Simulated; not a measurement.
# Molecular dynamics of fluorite-type NbH2, an end member of the NbH2–ScH2 series (96 atoms), part 2 of 2

Aim: follow fluorite-type NbH2, an end member of the NbH2–ScH2 series (96 atoms) for a short time with forces from DFT, then look at structure and electrons in the last frame.

Kohn-Sham DFT, PBE, PAW (set soft_2), plane waves.

So far. Step 2 (Dynamics at 300 K): Over the second half of 29 fs the temperature averages 272 K with swings of 21 K r.m.s. The conserved energy stays within 0.067 meV/atom, peak to peak. From first frame to last H has the largest mean square displacement, 0.0092 Å² at the end; the farthest move is 0.18 Å. The run spans 0.03 ps, too short for its means to be equilibrium values.

### 3. Local order late in the run

The g(r) is a mean over the second half; what follows it is taken at the last frame.

Density 6.64 g/cm³, 7.917 Å³ an atom.

Mean of 16 frames. g(r), total and by pair (bins of 0.1 Å):

| r (Å) | total | H-H | H-Nb | Nb-Nb |
| --- | --- | --- | --- | --- |
| 1.75 | 0.01 | 0.00 | 0.02 | 0.00 |
| 1.85 | 0.86 | 0.00 | 1.93 | 0.00 |
| 1.95 | 5.00 | 0.00 | 11.20 | 0.00 |
| 2.05 | 2.58 | 0.18 | 5.63 | 0.00 |
| 2.15 | 0.91 | 1.55 | 0.51 | 0.00 |
| 2.25 | 2.16 | 4.84 | 0.03 | 0.00 |
| 2.35 | 1.66 | 3.73 | 0.00 | 0.00 |
| 2.45 | 0.26 | 0.58 | 0.00 | 0.00 |
| 2.55 | 0.02 | 0.04 | 0.00 | 0.00 |
| 2.65 | 0.00 | 0.00 | 0.00 | 0.00 |
| 2.75 | 0.00 | 0.00 | 0.00 | 0.00 |
| 2.85 | 0.00 | 0.00 | 0.00 | 0.00 |
| 2.95 | 0.02 | 0.04 | 0.00 | 0.00 |
| 3.05 | 0.28 | 0.46 | 0.00 | 0.70 |
| 3.15 | 2.38 | 3.46 | 0.00 | 7.53 |
| 3.25 | 3.49 | 5.20 | 0.00 | 10.60 |
| 3.35 | 1.04 | 1.62 | 0.00 | 2.89 |
| 3.45 | 0.07 | 0.11 | 0.01 | 0.08 |
| 3.55 | 0.06 | 0.00 | 0.13 | 0.00 |
| 3.65 | 0.85 | 0.01 | 1.89 | 0.00 |
| 3.75 | 3.36 | 0.12 | 7.44 | 0.00 |
| 3.85 | 2.95 | 1.13 | 5.52 | 0.00 |
| 3.95 | 1.41 | 2.35 | 0.82 | 0.00 |
| 4.05 | 0.50 | 1.09 | 0.04 | 0.00 |
| 4.15 | 0.06 | 0.14 | 0.00 | 0.00 |
| 4.25 | 0.01 | 0.02 | 0.00 | 0.00 |
| 4.35 | 0.03 | 0.04 | 0.00 | 0.05 |
| 4.45 | 0.31 | 0.51 | 0.00 | 0.80 |
| 4.55 | 0.96 | 1.36 | 0.00 | 3.24 |
| 4.65 | 0.47 | 0.74 | 0.00 | 1.26 |
| 4.75 | 0.10 | 0.07 | 0.13 | 0.09 |
| 4.85 | 0.67 | 0.07 | 1.43 | 0.00 |
| 4.95 | 2.34 | 0.82 | 4.45 | 0.00 |
| 5.05 | 2.79 | 3.51 | 2.78 | 0.00 |
| 5.15 | 1.70 | 3.47 | 0.36 | 0.00 |
| 5.25 | 0.35 | 0.77 | 0.03 | 0.00 |
| 5.35 | 0.09 | 0.18 | 0.00 | 0.07 |
| 5.45 | 0.56 | 0.95 | 0.00 | 1.26 |
| 5.55 | 2.11 | 3.03 | 0.00 | 6.91 |
| 5.65 | 1.79 | 2.61 | 0.02 | 5.60 |
| 5.75 | 0.48 | 0.56 | 0.35 | 0.68 |
| 5.85 | 1.19 | 0.03 | 2.66 | 0.01 |
| 5.95 | 1.91 | 0.00 | 4.30 | 0.00 |
| 6.05 | 0.53 | 0.00 | 1.19 | 0.00 |

Bonds by pair of elements; cutoffs follow the first minimum of g(r), held within bounds set by covalent radii, and pairs that aren't listed don't count as bonded:

| pair A-B | cutoff (Å) | bonds | mean length (Å) | spread (Å) | shortest (Å) | B about A | A about B |
| --- | --- | --- | --- | --- | --- | --- | --- |
| H-Nb | 2.54 | 256 | 1.98 | 0.066 | 1.82 | 4 | 8 |

How many atoms have how many bonded neighbours:

| element | mean | 4 | 8 |
| --- | --- | --- | --- |
| H | 4 | 64 | 0 |
| Nb | 8 | 0 | 32 |

Bond angles (no mean is given where the spread exceeds 20°):

| angle | count | mean (°) | spread (°) |
| --- | --- | --- | --- |
| H-Nb-H | 896 | - | - |
| Nb-H-Nb | 384 | 109 | 3.7 |

For some of the pairs, g(r) has its first main peak near 2.28 Å (H-H), 1.97 Å (H-Nb) and 3.23 Å (Nb-Nb). Counting bonds as in the table, all H atoms have 4 and all Nb atoms have 8 bonded neighbours.

### 4. Single point at the last frame

The last frame is solved again with fuller output, to read the electronic structure of a thermally displaced geometry.

input.yaml

```yaml
crystal:
  lattice:
    - [9.126, 0.0, 0.0]
    - [0.0, 9.126, 0.0]
    - [0.0, 0.0, 9.126]
  atoms:
    - { symbol: Nb, position: [0.00218, 0.00162, 0.99875] }
    - { symbol: H, position: [0.12103, 0.10531, 0.13063] }
    - { symbol: H, position: [0.36712, 0.3797, 0.38317] }
    - { symbol: Nb, position: [0.00734, 0.25185, 0.23167] }
    [... 86 atom lines left out ...]
    - { symbol: Nb, position: [0.74759, 0.49853, 0.74808] }
    - { symbol: H, position: [0.87781, 0.62686, 0.87338] }
    - { symbol: H, position: [0.6225, 0.87822, 0.62395] }
    - { symbol: Nb, position: [0.76028, 0.74816, 0.50676] }
    - { symbol: H, position: [0.88013, 0.88578, 0.61999] }
    - { symbol: H, position: [0.61494, 0.6187, 0.85701] }
kpoints:
  mp_grid: { grid: [2, 2, 2] }
hamiltonian:
  xc: pbe
scf:
  occupations: { method: gaussian, width: 0.025 }
output:
  forces: true
  stress: true
  populations: true
  dos:
    method: { smearing: { sigma: 0.08 } }
    de: 0.1
    projected: { site_lists: { H: [H], Nb: [Nb] } }
  eigenvalues: true
  write_density: true
  write_potential: true
  volumetric_format: npy
  elf: true
```

On the command line:

```sh
dft run input.yaml --threads 8 --pin off --max-ram 15872MiB --backend cpu --events-out ev --progress --plain --runs-dir out
```

Numbers of over 12 decimals in the logs are rounded to 6 here.

The log of the run:

```text
[...]
Crystal: 96 atoms, lattice volume = 760.049 Å³
Basis set: ecut = 420 eV, 14795 PW (Γ), exchange–correlation on 128×128×128 points (8 copies of the dense FFT grid, shifted against one another)
Bands: 336, of which v1, the nominal top of the filled ones, is band 240 counted from 1 (239 counted from 0)
Symmetry: 1 space group operations
[...]
k-points: 8
[...]
SCF iter   1: F=—  HF=-146709.247882 eV  |F-HF|=—  |Δ(HF+E_count)|=         —  Δρ=3.88e-3  dr2=2.65e-1  ethr=1.77e-3  ⟨swp⟩=5.8  Hψ=9905  notcnv=0  defer=296
[...]
SCF iter   7: F=-146709.251830 eV  HF=-146709.251830 eV  |F-HF|=8.99e-9  |Δ(HF+E_count)|=   2.67e-8  Δρ=1.09e-6  dr2=1.70e-8  ethr=2.08e-11  ⟨swp⟩=15.2  Hψ=18162  notcnv=0
SCF 1 converged in 7 iterations: F = -146709.251830 eV  dr2 = 1.70e-8
[...]
SCF converged after 7 iterations
Free energy (F): -146709.251830 eV
[...]
Internal energy: -146709.236210 eV  (E = F + TS)
E sigma→0 (E₀):  -146709.244020 eV
Entropy (-TS):   -0.015620 eV (-0.163 meV/atom)
Fermi energy:    15.165146 eV
[...]
--- Forces (eV/Å), atoms counted from 1 ---
  atom   1  Nb    -0.21934221    -0.68032201     0.10979459
  atom   2  H      0.39516764     0.47648836    -0.12123518
  atom   3  H      0.46753426     0.07727547    -0.18798475
  atom   4  Nb    -0.90642765    -0.30167038     1.32223523
  atom   5  H      0.06108115    -0.20543525    -0.21959067
  atom   6  H     -0.00579837    -0.02669148     0.17026976
  atom   7  Nb    -0.13167013     0.20083083     0.92412726
  atom   8  H     -0.08765587    -0.07883269    -0.39280168
  atom   9  H     -0.28496989    -0.45518395    -0.05208509
  atom  10  Nb     0.04904990     0.33515648    -0.35662935
  atom  11  H      0.26004650     0.20338716    -0.17390050
  atom  12  H      0.01609138    -0.18592810    -0.66329827
  atom  13  Nb     0.30082561     0.25082966    -0.39603703
  atom  14  H      0.00856810    -0.15071944    -0.25489908
[...]
atom  95  H     -0.34730149    -0.35367324     0.56724400
  atom  96  H      0.44927213    -0.07495589     0.67964292
  max |Σ_I F_I| component: 1.05e-5 eV/Å
--- Stress (GPa, compression-positive) ---
        1.364436      -0.387859       0.375409
       -0.387859       1.196180      -0.374674
        0.375409      -0.374674       0.874105
  P = ⅓ Tr σ = 1.1449 GPa (11.449 kbar)
--- Band table (eV; the first three rows and the last of 8) ---
[...]
--- Löwdin populations: 96 sites ---
  site symbol       q [e]
     0     Nb     12.7918
     1      H      1.0758
     2      H      1.0802
[...]
95      H      1.0642
  spilling = 0.003239 (of n_electrons = 480.000000)
```

Wall time 47 s (8 threads of Arm Neoverse V1, shared host); peak memory 8.1 GiB; 6.1 min of CPU time.

The run gave:

* free energy: -146709.2518 eV
* free energy per atom: -1528.2214 eV/atom
* SCF cycles: 7
* pressure: 1.145 GPa
* r.m.s. force component: 0.4099 eV/Å
* longest force: 1.778 eV/Å
* Fermi energy: 15.17 eV
* levels partly filled by over 2 per cent: 13
* spilling of the projection: 0.003239

Length of the force by element:

| element | coordination | atoms | mean length of the force (eV/Å) | spread | least | most |
| --- | --- | --- | --- | --- | --- | --- |
| H | all | 64 | 0.429 | 0.173 | 0.138 | 0.818 |
| Nb | all | 32 | 0.966 | 0.390 | 0.230 | 1.78 |

Löwdin charges by element (they lack the spilled electrons, 0.016 e an atom on average):

| element | coordination | atoms | mean charge (e) | spread | least | most |
| --- | --- | --- | --- | --- | --- | --- |
| H | all | 64 | -0.0879 | 0.0107 | -0.110 | -0.0629 |
| Nb | all | 32 | 0.224 | 0.0184 | 0.173 | 0.258 |

Density of states as counts of states in windows of 1 eV (from the Fermi level), total and the larger projections:

| from (eV) | to (eV) | total | Nb d | H s | Nb s |
| --- | --- | --- | --- | --- | --- |
| -14 | -11 | 0.0 | 0.0 | 0.0 | 0.0 |
| -11 | -10 | 1.7 | 0.0 | 0.7 | 1.0 |
| -10 | -9 | 5.0 | 0.2 | 2.1 | 2.5 |
| -9 | -8 | 19.8 | 4.9 | 8.9 | 5.4 |
| -8 | -7 | 25.8 | 12.9 | 10.7 | 1.6 |
| -7 | -6 | 37.5 | 15.6 | 18.9 | 1.7 |
| -6 | -5 | 31.7 | 11.0 | 18.8 | 0.6 |
| -5 | -4 | 5.9 | 3.2 | 2.6 | 0.1 |
| -4 | -3 | 11.9 | 10.6 | 0.8 | 0.3 |
| -3 | -2 | 23.2 | 21.9 | 0.5 | 0.2 |
| -2 | -1 | 29.0 | 27.7 | 0.5 | 0.4 |
| -1 | 0 | 32.3 | 31.7 | 0.1 | 0.1 |
| 0 | 1 | 37.2 | 35.4 | 0.6 | 0.5 |
| 1 | 2 | 45.8 | 43.4 | 1.1 | 0.3 |
| 2 | 3 | 45.9 | 42.4 | 2.2 | 0.5 |

The curve was stored every 0.100 eV, coarse against its broadening of 0.08 eV, so these counts are rough.

The stored curve holds about 224 of the 480 electrons; the rest, give or take the few that broadening carries across the Fermi level, lie in deeper levels below its range.

The levels nearest the highest filled one (over half full), pooled over k-points and spins:

| level less the highest filled one (eV) | occupation |
| --- | --- |
| -0.0309 | 1.92 |
| -0.0195 | 1.74 |
| -0.0183 | 1.71 |
| -0.0088 | 1.39 |
| -0.0043 | 1.20 |
| 0 | 1.01 |
| 0.0016 | 0.943 |
| 0.0016 | 0.941 |
| 0.0097 | 0.594 |
| 0.0192 | 0.286 |
| 0.021 | 0.242 |
| 0.0293 | 0.101 |

Valence density in the ac plane at fractional y = 0.124, with atoms of H within 0.2 Å of it. It is the smooth field of the valence electrons, not physical close to the nuclei.

Ten even steps from '0' (0.2 e/Å³) to '9' (1.5 e/Å³), each cell a mean:
```
11110111000111100001100001
01242100123110123210012210
01594100278310149410015840
00342100145210135310013520
00011111011111011111101100
00000111000111000012100000
00001110000111001111100000
00232100132100123210012210
01495100287200149410016720
01253100155200135300015620
00010000011001111100001110
10000000000011100000000000
00000000001011111000000000
00242000144200134200013310
00495100278300159410038610
00242000133100134210024310
00000000000000001111101000
00000000000001000011100000
00000000000000001111100000
01232000133100024310002210
01483100278300039510016720
01342000145200024310015620
10110011111110000000001110
11000111000011100001100001
```
Columns run along a (9.1 Å), rows up along c (9.1 Å). Atoms in or near the plane, at fractional coordinates: H at (0.12, 0.13), H at (0.38, 0.13), H at (0.38, 0.39), H at (0.13, 0.38), H at (0.13, 0.63), H at (0.37, 0.62), H at (0.38, 0.88), H at (0.12, 0.88), H at (0.63, 0.13), H at (0.88, 0.12), H at (0.87, 0.38), H at (0.62, 0.38), H at (0.62, 0.63), H at (0.88, 0.62) and more.

ELF in the ac plane at fractional y = 0.124, with atoms of H within 0.2 Å of it. It is the smooth field of the valence electrons, not physical close to the nuclei.

Ten even steps from '0' (0.14) to '9' (0.99), each cell a mean:
```
00232000022100013100002210
02686200377410268621026751
14998412699731489842259983
14896201489621379731148983
01342000144100134200014530
00110010011000011001001100
00232000132000023100002200
01586200477300268510037741
13899512799621489941269972
13798412699611379831269962
00253100254200024310025520
00010000011001001100001100
00243000133100023200013300
02698301588510268620158840
14999512799731599841389972
13798311488511378621269961
00243000133100023200014420
00010000011000011001001100
00132000023100024200002200
02586211378510268720036741
14898412699831489951269972
13786201489620269841169972
01242000144200024310025530
00110010011001001000001100
```
Columns run along a (9.1 Å), rows up along c (9.1 Å). Atoms in or near the plane, at fractional coordinates: H at (0.12, 0.13), H at (0.38, 0.13), H at (0.38, 0.39), H at (0.13, 0.38), H at (0.13, 0.63), H at (0.37, 0.62), H at (0.38, 0.88), H at (0.12, 0.88), H at (0.63, 0.13), H at (0.88, 0.12), H at (0.87, 0.38), H at (0.62, 0.38), H at (0.62, 0.63), H at (0.88, 0.62) and more.

Mean Löwdin charges: H -0.09, Nb +0.22 e (they miss 0.32 % of the electrons, so they add up to more than the cell's charge). Charges this small depend on the projection, at times even in sign. Within 0.4 eV of the Fermi level the largest share is Nb d (97 % of the projected weight).

The surroundings of Nb25, which bears the longest force, nearest first, numbered as they follow in the input and with coordinates relative to it.

| atom | x | y | z | distance (Å) | bonds | Löwdin charge (e) | Fx | Fy | Fz (eV/Å) |
| --- | --- | --- | --- | --- | --- | --- | --- | --- | --- |
| Nb25 | 0.00 | 0.00 | 0.00 | 0.00 | 8 | 0.24 | -0.86 | -0.03 | -1.56 |
| H26 | 1.09 | 1.00 | 1.06 | 1.82 | 4 | -0.07 | 0.25 | 0.74 | 0.17 |
| H9 | 1.19 | -1.09 | 0.98 | 1.89 | 4 | -0.06 | -0.28 | -0.46 | -0.05 |
| H59 | -1.27 | -1.13 | 1.00 | 1.97 | 4 | -0.09 | 0.32 | -0.09 | 0.03 |
| H78 | -1.30 | 1.19 | 1.00 | 2.02 | 4 | -0.10 | 0.27 | -0.16 | 0.11 |
| H17 | 1.15 | -1.19 | -1.20 | 2.04 | 4 | -0.10 | -0.30 | 0.10 | -0.26 |
| H48 | 1.13 | 1.09 | -1.31 | 2.05 | 4 | -0.11 | -0.15 | 0.10 | 0.29 |
| H92 | -1.16 | 1.16 | -1.28 | 2.08 | 4 | -0.10 | -0.15 | -0.19 | 0.12 |
| H63 | -1.21 | -1.06 | -1.35 | 2.10 | 4 | -0.10 | 0.46 | -0.42 | 0.35 |
| Nb4 | 0.02 | -2.26 | 1.99 | 3.01 | 8 | 0.25 | -0.91 | -0.30 | 1.32 |

The column of bonds counts only the pairs H-Nb within 2.54 Å; other neighbours, such as metal atoms beside each other in a compound, aren't counted, and periodic images can show an atom twice.

### 5. A run with a doubtful setting

A doubtful change is made on purpose, to see how the program answers.

input.yaml, the sections that differ from step 4:

```yaml
scf:
  occupations: { method: gaussian, width: 0.025 }
  max_iter: 60
output:
  forces: true
basis:
  ecutwfc: "20 eV"
# crystal, kpoints, hamiltonian: as in step 4
```

The log of the run:

```text
Error: inconsistent input (basis.ecutwfc, kpoints): the smallest per-k basis holds n_pw = 150 plane waves (k-point 1, counted from 0 among those solved) but the deck needs at least 241 band(s) per channel, and no run solves more bands than the smallest per-k basis has plane waves; [...]
```

Run time: 0.05 s. Hardware: 8 threads; peak memory 0.07 GiB.

The input was rejected at the start.

The program's message: “Error: inconsistent input (basis.ecutwfc, kpoints): the smallest per-k basis holds n_pw = 150 plane waves (k-point 1, counted from 0 among those solved) but the deck needs at least 241 band(s) per cha …”

The fault in the input: a cutoff far too low (basis.ecutwfc = "20 eV"). The fix is to take out basis.ecutwfc.

### 6. What came out

```yaml
mean_temperature_second_half: 272.5 K
temperature_swing_second_half: 21.24 K
mean_pressure_second_half: 4.243 GPa
slope_of_the_conserved_energy_against_time_by_least_squares: 0.0212 meV/atom/ps
free_energy_per_atom: -1528.2214 eV/atom
density: 6.636 g/cm³
pressure: 1.145 GPa
r_m_s_force_component: 0.4099 eV/Å
wall_time_of_the_2_dft_runs: 2.9 min
```

**Reading.** Over the second half of 29 fs the temperature averages 272 K with swings of 21 K r.m.s. The conserved energy stays within 0.067 meV/atom, peak to peak. The run spans 0.03 ps, too short for its means to be equilibrium values. Counting bonds as in the table, all H atoms have 4 and all Nb atoms have 8 bonded neighbours. 13 levels are partly filled, by over 2 % (on the run's k-points): no clear gap opens at this level.

Caveats: The dynamics ran on a 1×1×1 mesh and the single point on 2×2×2, so their forces and energies differ by that too. The pressure of a single frame lacks the kinetic term, about 0.48 GPa here.

[Logs are printed without paths, hosts, clocks, repeated set-up lines and the standing remarks that a program may print on its own settings, such as how far it seeks lower states.]

[Hosts, paths, dates, database ids (printed as entryN), source tags and the programs' standing remarks are cut or masked in the printed files.]
